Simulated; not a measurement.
## RbIO3 (R3m):H_i (bond centre, by O), thermodynamic levels from a 60-atom cell

Aim: at which Fermi levels does H_i (bond centre, by O) in RbIO3 (R3m) change its charge? The model is a cell of 60 host atoms with 1 H put in.

Main program and level: unnamed code; place-levels on PBEsol runs: charge-transition levels and formation energies with image-charge correction and potential alignment at the atomic sites.

**1. The starting structure**

The cell holds 61 atoms: 12 Rb, 12 I, 36 O and 1 H. Cell: a = 10.058 Å, b = 10.058 Å, c = 12.619 Å, α = 71.7°, β = 71.7°, γ = 65.8°. It derives from RbIO3 (space group R3m). Nearest the centre at fractional (0.509, 0.437, 0.318): H61 at 0.00 Å, I11 at 0.91 Å, O23 at 0.93 Å, O14 at 2.17 Å, O29 at 2.17 Å, O30 at 2.81 Å, O17 at 2.81 Å, Rb5 at 3.39 Å.

The host's dielectric constants go in as inputs: (4.11, 4.11, 3.51) for the electrons alone, (9.15, 9.15, 7.48) with the ions, from a response run on this crystal (DFPT, PBEsol) at that run's own cell.

The cell's shortest repeat is 10.1 Å.

**2. Charge states**

A transition level is the Fermi level at which two charge states cost the same, so each charge needs its own total energy, at its own relaxed structure.

Each atom starts 0.05 Å or so off its site in a random direction. Forces are taken at one point at (¼, ¼, ¼). The cell holds 1 electron more than the neutral one, with a uniform background that keeps it neutral on the whole.

The sampling was tested on the host first: at the k-points planned (1x1x1 shifted 0.25 0.25 0.25) its energy lies -0.004 eV an atom from the dense-mesh value, under the bound of 0.02 eV set for this test; that bounds the host's error, not the defect's.

One state's input; the others differ in charge, spin, start and seed, and in occupations where the table says so.

qm1.relax/input.yaml reads:

```yaml
crystal:
  lattice:
    - [-3.1548727, 5.46439986, 7.83265126]
    - [6.3097454, 5.0e-08, 7.8326513]
    - [6.3097454, 10.92879962, -7.0e-08]
  atoms:
    - { symbol: Rb, position: [0.2571769, 0.2571769, 0.37141155] }
    - { symbol: Rb, position: [0.2571769, 0.59051023, 0.03807822] }
    - { symbol: Rb, position: [0.2571769, 0.92384356, 0.20474488] }
    - { symbol: Rb, position: [0.7571769, 0.09051023, 0.28807822] }
    - { symbol: Rb, position: [0.7571769, 0.42384356, 0.45474488] }
[... 5 atom lines left out ...]
    - { symbol: I, position: [0.50137521, 0.50137521, 0.24931239] }
[... 2 atom lines left out ...]
    - { symbol: O, position: [0.29807874, 0.59345319, 0.27711702] }
[... 2 atom lines left out ...]
    - { symbol: O, position: [0.79807874, 0.42678652, 0.19378368] }
[... 4 atom lines left out ...]
    - { symbol: O, position: [0.51960958, 0.03858902, 0.22121577] }
    - { symbol: O, position: [0.51960958, 0.37192235, 0.38788244] }
    - { symbol: O, position: [0.51960958, 0.70525569, 0.0545491] }
[... 4 atom lines left out ...]
    - { symbol: O, position: [0.51960958, 0.37192235, 0.1663516] }
    - { symbol: O, position: [0.51960958, 0.70525569, 0.33301827] }
[... 1 atom line left out ...]
    - { symbol: Rb, position: [0.2571769, 0.59051023, 0.53807822] }
[... 2 atom lines left out ...]
    - { symbol: Rb, position: [0.7571769, 0.42384356, 0.95474488] }
[... 4 atom lines left out ...]
    - { symbol: I, position: [0.50137521, 0.16804188, 0.58264573] }
[... 2 atom lines left out ...]
    - { symbol: O, position: [0.29807874, 0.26011985, 0.61045035] }
[... 2 atom lines left out ...]
    - { symbol: O, position: [0.79807874, 0.09345319, 0.52711702] }
[... 11 atom lines left out ...]
    - { symbol: O, position: [0.51960958, 0.03858902, 0.49968493] }
    - { symbol: O, position: [0.51960958, 0.37192235, 0.6663516] }
[... 1 atom line left out ...]
    - { symbol: H, position: [0.509396, 0.436964, 0.317734] }
  host:
    repeats: [1, 1, 2]
    atoms:
      - { symbol: Rb, position: [0.2571769, 0.2571769, 0.7428231] }
      - { symbol: Rb, position: [0.2571769, 0.59051023, 0.07615644] }
      # ... 28 more atoms of the perfect host
total_charge: -1
basis:
  ecutwfc: 420
  xc_grid: 2
hamiltonian:
  xc: pbesol
kpoints:
  mp_grid: { grid: [1, 1, 1], shift: [0.25, 0.25, 0.25] }
scf:
  occupations: { method: fixed }
  max_iter: 80
output:
  forces: true
  charged_corrections:
    epsilon: [4.11, 4.11, 3.51]
    static_epsilon: [9.15, 9.15, 7.48]
    defect_position: [0.509396, 0.436964, 0.317734]
relax:
  f_tol: 0.02
  max_steps: 80
  random_displacement: { amplitude: 0.05, seed: 8828 }
checkpoint:
  write: "../qm1.relax.run"
  compress: false
  write_wavefunctions: true
  write_every: 100000
```

The run is started by

```sh
> dft run input.yaml --threads 4 --pin off --max-ram 7536MiB --backend cpu --events-out ev --progress --plain --runs-dir out
```

Defect states can disperse in a cell of this size, so the energy is taken again at a 2×2×2 shifted mesh, on the relaxed structure.

The run of this state that the levels use, under PBEsol:

qm1.point/input.yaml reads:

```yaml
crystal:
  checkpoint: "../qm1.relax.run"
  host: checkpoint
total_charge: -1
basis:
  ecutwfc: 420
  xc_grid: 2
hamiltonian:
  xc: pbesol
kpoints:
  mp_grid: { grid: [2, 2, 2], shift: [0.5, 0.5, 0.5] }
scf:
  occupations: { method: fermi_dirac, width: 0.01 }
  max_iter: 80
output:
  forces: true
  eigenvalues: true
  charged_corrections:
    epsilon: [4.11, 4.11, 3.51]
    static_epsilon: [9.15, 9.15, 7.48]
    defect_position: [0.509396, 0.436964, 0.317734]
  eigenstates: { localisation: true }
  populations: true
  band_densities: [{ bands: [v1, v1] }, { bands: [c1, c1] }]
  write_density: true
  write_potential: true
  volumetric_format: npy
checkpoint:
  read: "../qm1.relax.run"
  write: "../qm1.point.run"
  compress: false
  write_wavefunctions: false
  write_every: 100000
```

Relaxations under PBEsol at one point at (¼, ¼, ¼); times on 4 threads of Arm Neoverse V2, shared host:

```tsv
charge	moment (μB)	occupations	outcome	steps	largest displacement against the far atoms (Å)	time
−1	0	fixed	converged	33	1.47	6.9 min
0	1	fixed	converged	30	1.50	13 min
+1	0	fixed	converged	23	1.51	5 min
```

Single points under PBEsol at a 2×2×2 shifted mesh; times on 4 threads of Arm Neoverse V2, shared host:

```tsv
charge	moment (μB)	occupations	outcome	time
−1	0	fermi-dirac	converged	1.8 min
0	1	fermi-dirac	converged	4 min
+1	0	fermi-dirac	converged	2.2 min
```

Distances (Å) from H61 to the nearest atoms after relaxation with PBEsol:

```tsv
charge	moment (μB)	1.	2.	3.	4.	5.	6.
−1	0	O 0.98	O 2.23	I 2.30	I 2.42	Rb 2.93	Rb 3.01
0	1	O 0.98	O 1.94	O 2.40	I 2.46	I 2.58	Rb 2.75
+1	0	O 0.99	O 2.04	I 2.49	O 2.53	I 2.58	Rb 2.82
```

**3. Placing the levels, PBEsol**

A charged cell interacts with its images and the background, and its potential has another zero than the host's. place-levels removes the first by a point-charge model, screened by the static dielectric constant since the ions have relaxed around the charge, and the second by comparing potentials at atoms far from the defect.

The host is a run of the defect-free crystal in the same cutoffs, grids and k-points, so that basis and sampling errors cancel in part in the differences. Its band edges come from a run of the primitive cell that searches the zone for them. The host is run in a cell of 30 atoms on a matching mesh. Chemical potentials are energies per atom of H (H2 molecule), run with the same functional and cutoff.

levels.point.yaml reads:

```yaml
host:
  run: host.point.run
  levels_from: { run: edges.point.run }
states: [qm1.point.run, q0_M1.point.run, qp1.point.run]
geometry_from:
  qm1.point.run: qm1.relax.run
  q0_M1.point.run: q0_M1.relax.run
  qp1.point.run: qp1.relax.run
  host.point.run: host.relax.run
chemical_potentials:
  H:
    energy: -15.609288
    dataset: "<sha256 of the dataset>"
epsilon: [4.11, 4.11, 3.51]
static_epsilon: [9.15, 9.15, 7.48]
vertical:
  - { from: qm1.point.run, to: qm1.point_neutral.run }
  - { from: qp1.point.run, to: qp1.point_neutral.run }
```

The run is started by

```sh
> dft place-levels levels.point.yaml -- --threads 4 --pin off --max-ram 7536MiB
```

Numbers of over 12 decimals in the logs are rounded to 6 here.

What it wrote:

```text
[... repeated set-up lines and file paths are left out, and long positions are rounded to six places ...]
(+1/0) 1.964 eV above the valence edge, 0.486 eV under the conduction edge; not on the lower envelope
(0/-1) 1.730 eV above the valence edge, 0.720 eV under the conduction edge; not on the lower envelope
(+1/-1) 1.847 eV above the valence edge, 0.603 eV under the conduction edge: charges between them are lowest nowhere
formation energy of charge +1: -1.296 eV with the Fermi level at the valence edge
formation energy of charge 0: +0.668 eV with the Fermi level at the valence edge
formation energy of charge -1: +2.398 eV with the Fermi level at the valence edge
vertical -1 to 0: no energy, since no alignment is typed
  the change from vertical[0].from (qm1.point.run) to vertical[0].to (qm1.point_neutral.run): by its potential at epsilon [4.11, 4.11, 3.51] it stands at 0.469 0.427 0.226, with an rms radius of about 2.6 Å (0.2 1.6 2.1 Å across the planes of the cell's [...]
vertical +1 to 0: no energy, since no alignment is typed
  the change from vertical[1].from (qp1.point.run) to vertical[1].to (qp1.point_neutral.run): by its potential at epsilon [4.11, 4.11, 3.51] it stands at 0.481 0.079 0.639, with an rms radius of about 5.3 Å (2.0 3.2 3.7 Å across the planes of the cell's [...]
  edges by pbesol of host.levels_from (edges.point.run), its mesh sampled to repeats of 26.89 Å (the valence edge +0.155 eV and the conduction edge -0.172 eV from those of the host's own run), gap 2.450 eV; the host is sampled to repeats of 21.86 Å
  the defect's cells are sampled to repeats of 21.86 Å, like sampling
  charge +1: -147972.3177 eV with its correction of +0.235 eV, at epsilon [9.15, 9.15, 7.48], aligned at sites: +0.0024 eV, mean over 30 atomic sites at or beyond 5.03 Å from the defect at [0.5094, 0.4370, 0.3177], with +0.062051 for the charge's moments and [...]
  charge 0: +0.000 eV for its dipole among its images, +0.048 omitted
  charge -1: -147957.1558 eV with its correction of +0.180 eV, at epsilon [9.15, 9.15, 7.48], aligned at sites: +0.0527 eV, mean over 30 atomic sites at or beyond 5.03 Å from the defect at [0.5094, 0.4370, 0.3177], with -0.058369 for the charge's moments and [...]
  of states[2] (qp1.point.run): it parts from the run at its places by a charge that spreads by about 3.2 Å along one vector (1.6 Å or more is wide), by its potential at epsilon [4.11, 4.11, 3.51], taken for that of held ions (one typed too small widens it), [...]
  of states[1] (q0_M1.point.run): its sublattices stand up to 0.0127 Å off the host's, which by the two runs' forces adds about +0.02 eV to its energy against the host's, and moves the band edges: relax the crystal first, and build the cells on it
  of states[0] (qm1.point.run): it parts from the run at its places by a charge that spreads by about 2.1 Å along one vector (2 Å or more is wide), by its potential at epsilon [4.11, 4.11, 3.51], taken for that of held ions (one typed too small widens it), [...]
  of vertical[0].from (qm1.point.run): it parts from the run at its places by a charge that spreads by about 2.1 Å along one vector (2 Å or more is wide), by its potential at epsilon [4.11, 4.11, 3.51], taken for that of held ions (one typed too small widens [...]
  of vertical[1].from (qp1.point.run): its sublattices stand up to 0.0284 Å off the host's, which by the two runs' forces adds about +0.04 eV to its energy against the host's, and moves the band edges: relax the crystal first, and build the cells on it; [...]
  of vertical[1].to (qp1.point_neutral.run): its moments are held at its close (magnetization.spin_locking), by a field of 0.047 eV a Bohr magneton, and its energy and levels are of the state that this holds: a run that lets them go can end lower
```

The job ended after 0.27 s (4 threads of Arm Neoverse V2, shared host).

Levels between the charges placed, in eV above the valence top:

```tsv
	gap (eV)	(+1/0)	(0/−1)
PBEsol	2.45	1.96	1.73
```

Corrections by state:

```tsv
charge	moment (μB)	image terms and alignment (eV)	band filling (eV)	ε used	over the lowest of its charge, as the program ranks them, band filling apart (eV)
+1	0.0	0.235	-	principal values (7.48, 9.15, 9.15)	0.000
0	1.0	0.000	-	-	0.000
−1	0.0	0.180	-	principal values (7.48, 9.15, 9.15)	0.000
```

The charged structures listed were also run neutral, and place-levels reads from each pair, by the potential or the spins, how wide the charge is by which they differ; that can be the carrier of either run.

```tsv
charge	rms radius (Å)	spread where it is widest against the cell (Å)	wide from (Å)	reading
+1	5.3	3.20	1.55	wide
−1	2.6	2.09	2.03	wide
```

The neutral runs of these pairs need not share the spin of the lowest neutral state, and very wide values only mean spread over the cell.

From the program's caveats on the states, each cut to its opening words:

- charge +1: it parts from the run at its places by a charge that spreads by about 3.2 Å along one vector (1.6 Å or more is wide), by its potential at epsilon [4.11, 4.11, [...]
- charge +1: the host's ions (past the first shell or, of a walk that freed a part, those that it held) aren't shown at rest: they stand up to 0.660 Å off their sites, 2.14 [...]
- charge +1: the far atoms show a dipole or second moment of the defect's charge, for which the correction takes or leaves out 0.062 eV: further moments aren't read, and [...]
- charge +1: its sublattices stand up to 0.0284 Å off the host's, which by the two runs' forces adds about +0.04 eV to its energy against the host's, and moves the band [...]
- charge 0 (1 μB): its sublattices stand up to 0.0127 Å off the host's, which by the two runs' forces adds about +0.02 eV to its energy against the host's, and moves the band [...]
- charge −1: it parts from the run at its places by a charge that spreads by about 2.1 Å along one vector (2 Å or more is wide), by its potential at epsilon [4.11, 4.11, [...]
- charge −1: its alignment with the host at atomic sites is doubtful: the mean over the far sites moves by +0.0743 eV from their farther parts to their nearer, more than [...]
- charge −1: the far atoms show a dipole or second moment of the defect's charge, for which the correction takes or leaves out 0.058 eV: further moments aren't read, and [...]

Chemical potentials of the elements' reference phases, run alike. Formation energies (elemental references), with the Fermi level at the valence top and at the conduction bottom (gap 2.45 eV):

```tsv
charge	at valence top (eV)	at conduction bottom (eV)	correction included (eV)
+1	-1.30	1.15	0.24
0	0.67	0.67	0.00
−1	2.40	-0.05	0.18
```

(Fermi level (eV), lowest formation energy (eV)): (0.00, -1.30), (0.22, -1.07), (0.45, -0.85), (0.67, -0.63), (0.89, -0.41), (1.11, -0.18), (1.34, 0.04), (1.56, 0.26), (1.78, 0.49), (2.00, 0.39), (2.23, 0.17), (2.45, -0.05)

**4. Effect of the sampling**

The relaxations' own energies give the levels at their sampling, for comparison.

levels.relax_mesh.yaml reads:

```yaml
host:
  run: host.relax.run
  levels_from: { run: edges.relax.run }
states: [qm1.relax.run, q0_M1.relax.run, qp1.relax.run]
chemical_potentials:
  H:
    energy: -15.609288
    dataset: "<sha256 of the dataset>"
```

The run is started by

```sh
> dft place-levels levels.relax_mesh.yaml -- --threads 4 --pin off --max-ram 7536MiB
```

What it wrote:

```text
[...]
formation energy of charge +1: -1.269 eV with the Fermi level at the valence edge
formation energy of charge 0: +0.691 eV with the Fermi level at the valence edge
formation energy of charge -1: +2.460 eV with the Fermi level at the valence edge
  edges by pbesol of host.levels_from (edges.relax.run), its mesh sampled to repeats of 26.89 Å (the valence edge +0.365 eV and the conduction edge -0.381 eV from those of the host's own run), gap 2.450 eV; the host is sampled to repeats of 10.93 Å
[... the lines on each state left out ...]
```

Elapsed: 0.11 s, on 4 threads.

Levels between neighbouring charges, in eV above the valence top:

```tsv
	gap (eV)	(+1/0)	(0/−1)
one point at (¼, ¼, ¼)	2.45	1.96	1.77
a 2×2×2 shifted mesh	2.45	1.96	1.73
```

Going from one point at (¼, ¼, ¼) to a 2×2×2 shifted mesh moves the levels that carry no band-filling term by up to 0.04 eV and formation energies against the elements by up to 0.06 eV.

**5. Another choice**

In this try the input is made faulty on purpose, to show what that does.

Another version of the file is tried.

levels.try0.yaml is levels.point.yaml with these lines changed:

```diff
+defect_position:
+  qm1.point.run: [0.0094, 0.937, 0.8177]
+  qp1.point.run: [0.0094, 0.937, 0.8177]
```

The run is started by

```sh
> dft place-levels levels.try0.yaml -- --threads 4 --pin off --max-ram 7536MiB
```

What it wrote:

```text
Error: states: the alignment at the far atoms does not stand for every charged run (states[0] (qm1.point.run): no potential alignment: what the cell's atoms and the host's sites leave over but for strayed atoms and the sites that these left (strays included: [...]
```

Run time: 0.25 s. Hardware: 4 threads of Arm Neoverse V2, shared host.

The change: the charge placed away from the defect.

The command refused this file.

**6. What a wrong or other choice does**

The levels are placed again with one choice changed, to see how much they rest on it.

levels.try1.yaml is levels.point.yaml with these lines changed:

```diff
-epsilon: [4.11, 4.11, 3.51]
-static_epsilon: [9.15, 9.15, 7.48]
+epsilon: 1.0001
+static_epsilon: 1.0001
```

The run is started by

```sh
> dft place-levels levels.try1.yaml -- --threads 4 --pin off --max-ram 7536MiB
```

What it wrote:

```text
(+1/0) 0.846 eV above the valence edge, 1.604 eV under the conduction edge
(0/-1) 2.840 eV above the valence edge, in the conduction band
formation energy of charge +1: -0.178 eV with the Fermi level at the valence edge
formation energy of charge 0: +0.668 eV with the Fermi level at the valence edge
formation energy of charge -1: +3.508 eV with the Fermi level at the valence edge
vertical -1 to 0: no energy, since no alignment is typed
vertical +1 to 0: no energy, since no alignment is typed
[...]
[... the lines on each state left out ...]
```

Run time: 0.26 s. Hardware: 4 threads of Arm Neoverse V2, shared host.

The change: no screening of the image charge.

Levels in eV above the valence top; the changed ones are not the defect's:

```tsv
	gap (eV)	(+1/0)	(0/−1)
changed	2.45	0.85	2.84
as set up	2.45	1.96	1.73
```

The largest shift is 1.12 eV.

**7. Results**

| Quantity | Value |
| --- | --- |
| gap of the host | 2.45 eV (PBEsol) |
| level (plus 1/0) | 1.96 eV above the valence top, not a change between lowest states |
| level (0/minus 1) | 1.73 eV above the valence top, not a change between lowest states |
| level (plus 1/minus 1) | 1.85 eV above the valence top |
| lowest of the charges placed, just above the valence top (0.02 eV) | +1 |
| lowest of the charges placed, just below the conduction bottom (0.02 eV) | −1 |
| lowest formation energy at mid-gap of the charges run, elemental references | -0.07 eV |

In words: Of the charges placed (−1, 0 and +1), the lowest changes at 1.85 eV (+1/−1) above the valence top, in a gap of 2.45 eV. (+1/−1) passes over charge 0, which lies 0.12 eV above the two there; a lower structure or spin state of it, if missed, would change that. Charges above +1 and below −1 were not placed, so these runs say nothing of levels that involve them. States placed: +1 at 0 μB; 0 at 1 μB; −1 at 0 μB. Other spin states or structures, where not listed, weren't placed. At charge −1, 0 and +1 the atom put in ends up to 1.5 Å from its starting place, so the name tells the start alone and the levels can join different sites. H is taken at its element; compounds, which aren't counted here, bound the chemical potentials and would shift these formation energies. Going from one point at (¼, ¼, ¼) to a 2×2×2 shifted mesh moves the levels that carry no band-filling term by up to 0.04 eV and formation energies against the elements by up to 0.06 eV. The program doubts the alignment of potentials for at least one state, a sign that the cell is small. Keep in mind: PBEsol makes the gap too small and tends to spread out bound carriers; where a gas molecule sets a chemical potential or the host's formation energy, its binding is uncorrected; spin–orbit coupling, which can matter with heavy atoms, is left out; force components of up to 0.15 eV/Å remain in a run at the final settings.

[Logs are printed without paths, hosts, clocks, repeated set-up lines and the standing remarks that a program may print on its own settings, such as how far it seeks lower states.]

[Hosts, paths, dates, database ids (printed as entryN), source tags and the programs' standing remarks are cut or masked in the printed files.]

[Where a table of states has a column of steps, it counts the stored structures, which are thinned; the runs took as many ionic steps or more.]

[A defect's name tells the site on which it was built; relaxed atoms can leave that site.]

[For some hosts the program warned that the k-mesh of the response run may be too coarse for force constants and the static dielectric constant; such warnings are not shown here.]
